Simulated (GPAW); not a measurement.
# How the form of the self-energy moves the gap of WSe2 (P6_3/mmc)

How much does the gap of WSe2 (P6_3/mmc) depend on the approximation to the self-energy?

Method: PBE and many-body steps on it, plane waves, in GPAW 26.7.0.

This is a report of a sequence of runs, with most program output left out.

The database entry behind the starting cell differs from later determinations by our own check (a about 0.2 % long), so it need not match the best structure at ambient conditions.

## 1. The structure

Symmetry: P6_3/mmc, No. 194, hexagonal system. The conventional cell has a = 3.290 Å, b = 3.290 Å, c = 12.970 Å, α = 90.00°, β = 90.00°, γ = 120.00°. Nearest to W lie 6 Se at 2.53 Å. Nearest to Se lie 3 W at 2.53 Å. Farther neighbours and most contacts between anions are not listed.

As a file:

```xyz
6
Lattice="3.2900 0.0000 0.0000 -1.6450 2.8492 0.0000 0.0000 0.0000 12.9700" Properties=species:S:1:pos:R:3 pbc="T T T"
W     0.0000    1.8995    3.2425
W     1.6450    0.9497    9.7275
Se    0.0000    1.8995    8.0544
Se    1.6450    0.9497    1.5694
Se    0.0000    1.8995   11.4006
Se    1.6450    0.9497    4.9156
```

The cell and positions come from the Crystallography Open Database and are kept as given unless a step says otherwise. Spin-orbit coupling is left out unless a step names it.

## 2. Empty states on the mesh, 6×6×1 mesh, 286 bands

This step: GPAW 26.7.0; DFT, PBE, plane waves, PAW.

The sums over transitions need many empty states on a uniform mesh; this step solves for them.

Contents of run.py:

```python
import json
import numpy as np
from gpaw.mpi import world
from gpaw import GPAW

calc = GPAW('gs.gpw').fixed_density(kpts={'size': (6, 6, 1), 'gamma': True},
    parallel={'domain': 1, 'band': 1},
    txt='nscf.txt')
calc.diagonalize_full_hamiltonian(nbands=286)
calc.write('full.gpw', mode='all')
res = {}
kpts = calc.get_ibz_k_points()
res['kpts'] = kpts
res['eigenvalues'] = [calc.get_eigenvalues(kpt=k) for k in range(len(kpts))]
res['n_electrons'] = calc.get_number_of_electrons()

if world.rank == 0:
    with open('result.json', 'w') as f:
        json.dump(res, f, default=lambda x: x.tolist())
```

The run is started by

```console
mpirun -n 4 gpaw python run.py
```

It took 41 s on 4 MPI ranks of Arm Neoverse V1, shared host; peak memory 2.7 GiB.

Numbers from this step:

| Property | Result |
| --- | --- |
| gap | 0.9662 eV |
| k of the valence top | 0, 0, 0 |
| k of the conduction bottom | 0.3333, -0.1667, 0 |
| least direct gap | 1.524 eV |
| k points computed | 7 |
| lowest point of the top converged band, above the valence top | 83.3490 eV |

On this mesh the gap is 0.966 eV.

## 3. G0W0, Godby-Needs plasmon pole

G0W0 replaces the xc potential by the self-energy, built once from these orbitals. Only a window of levels is corrected, while the sums run over the empty bands that the input names.

This step: G0W0 with a vertex from the rALDA kernel on PBE, plane waves, PAW.

Contents of run.py:

```python
import json
import numpy as np
from gpaw.mpi import world
from gpaw.response.g0w0 import G0W0

gw = G0W0('full.gpw',
    filename='gw',
    kpts=[0, 2, 4],
    bands=(24, 28),
    ecut=100,
    nbands=276,
    integrate_gamma='WS',
    ppa=True,
    xc='rALDA',
    fxc_mode=None,
    fxc_modes=['GWP', 'GWS', 'GWG'],
    do_GW_too=True)
gw.calculate()
res = {mode: {k: v for k, v in r.items() if k != 'sigma_eskwn'}
       for mode, r in gw.all_results.items()}

if world.rank == 0:
    with open('result.json', 'w') as f:
        json.dump(res, f, default=lambda x: x.tolist())
```

The run is started by

```console
mpirun -n 4 gpaw python run.py
```

It took 14 min on 4 MPI ranks; peak memory 9.4 GiB; 56 min of CPU time.

This step gave:

| Quantity | Value |
| --- | --- |
| gap with the vertex in the polarisability | 1.221 eV |
| gap with the vertex in the self-energy | 1.302 eV |
| gap with the vertex in both | 1.277 eV |
| G0W0 gap on the points computed | 1.252 eV |
| least direct G0W0 gap on the computed points | 2.041 eV |
| Z at the valence top | 0.7890 |
| Z at the conduction bottom | 0.7964 |
| starting gap on the mesh | 0.9662 eV |
| k of the valence top | 0, 0, 0 |
| k of the conduction bottom | 0.3333, -0.1667, 0 |

The gap on the mesh goes from 0.97 eV to 1.25 eV, a correction of +0.29 eV.

## 4. G0W0 with rALDA vertex

run.py: that of step 3 with these lines changed.

```diff
@@ -9,4 +9,4 @@
     bands=(24, 28),
-    ecut=100,
-    nbands=276,
+    ecut=60,
+    nbands=128,
     integrate_gamma='WS',
@@ -14,5 +14,3 @@
     xc='rALDA',
-    fxc_mode=None,
-    fxc_modes=['GWP', 'GWS', 'GWG'],
-    do_GW_too=True)
+    fxc_mode='GWG')
 gw.calculate()
```

The run is started by

```console
mpirun -n 4 gpaw python run.py
```

Elapsed: 2.8 min, on 4 MPI ranks; peak memory 4.1 GiB.

Numbers from this step:

| Property | Result |
| --- | --- |
| quasiparticle gap on the points computed | 1.234 eV |
| least direct quasiparticle gap on the computed points | 2.015 eV |
| Z at the valence top | 0.7969 |
| Z at the conduction bottom | 0.8057 |
| starting gap on the mesh | 0.9662 eV |
| k of the valence top | 0, 0, 0 |
| k of the conduction bottom | 0.3333, -0.1667, 0 |

Against G0W0 in GPAW (6×6×1 mesh, 276 bands, screening to 100 eV, Godby-Needs plasmon pole), the gap moves by −0.018 eV.

## 5. The runs together

Times are wall times on 4 MPI ranks of Arm Neoverse V1, shared host, good to a factor of about two.

| run | mesh | bands | screening cutoff (eV) | DFT gap (eV) | gap on the mesh (eV) | direct (eV) | time |
| --- | --- | --- | --- | --- | --- | --- | --- |
| G0W0, Godby-Needs plasmon pole | 6×6×1 | 276 | 100 | 0.966 | 1.252 | 2.041 | 14 min |
| G0W0 with rALDA vertex | 6×6×1 | 128 | 60 | 0.966 | 1.234 | 2.015 | 2.8 min |

## 6. Results

```yaml
g0w0_godby_needs_plasmon_pole: 1.252 eV
g0w0_with_ralda_vertex: 1.234 eV
known_limits: not at the basis limit; no spin-orbit coupling; coarse k mesh
```

What this shows: G0W0 with rALDA vertex: −0.018 eV against G0W0, Godby-Needs plasmon pole, at other bands or cutoff, so not like for like. With the rALDA kernel as a vertex the gap is 1.22 eV (in the polarisability), 1.30 eV (in the self-energy) and 1.28 eV (in both), against 1.25 eV without. Bands and cutoff are finite, so the gap is not at the basis limit. The miss can reach some tenths of an eV and take either sign; the mesh is an error of its own. These stock PAW sets were not made for GW; the filled d or f shell of Se and W lies in the frozen core, which bears on start and correction. In the G0W0 runs levels were corrected at 3 k points alone, so a gap called «on the mesh» is the least over those, and an edge elsewhere would be missed. The 6×6×1 mesh is coarse for this cell, which bears on the long-range parts of exchange and screening. The many-body steps are scalar-relativistic: spin-orbit coupling is not in them.

[Paths, hosts, dates, memory and timing lines, banners, echoed tables and standing remarks are left out of the program output.]

[Logs are printed without paths, hosts, clocks, repeated set-up lines and the standing remarks that a program may print on its own settings, such as how far it seeks lower states.]

[Runs of the session that timed out or met a known fault of the program may be left out.]

[Hosts, paths, dates, database ids (printed as entryN), source tags and the programs' standing remarks are cut or masked in the printed files.]
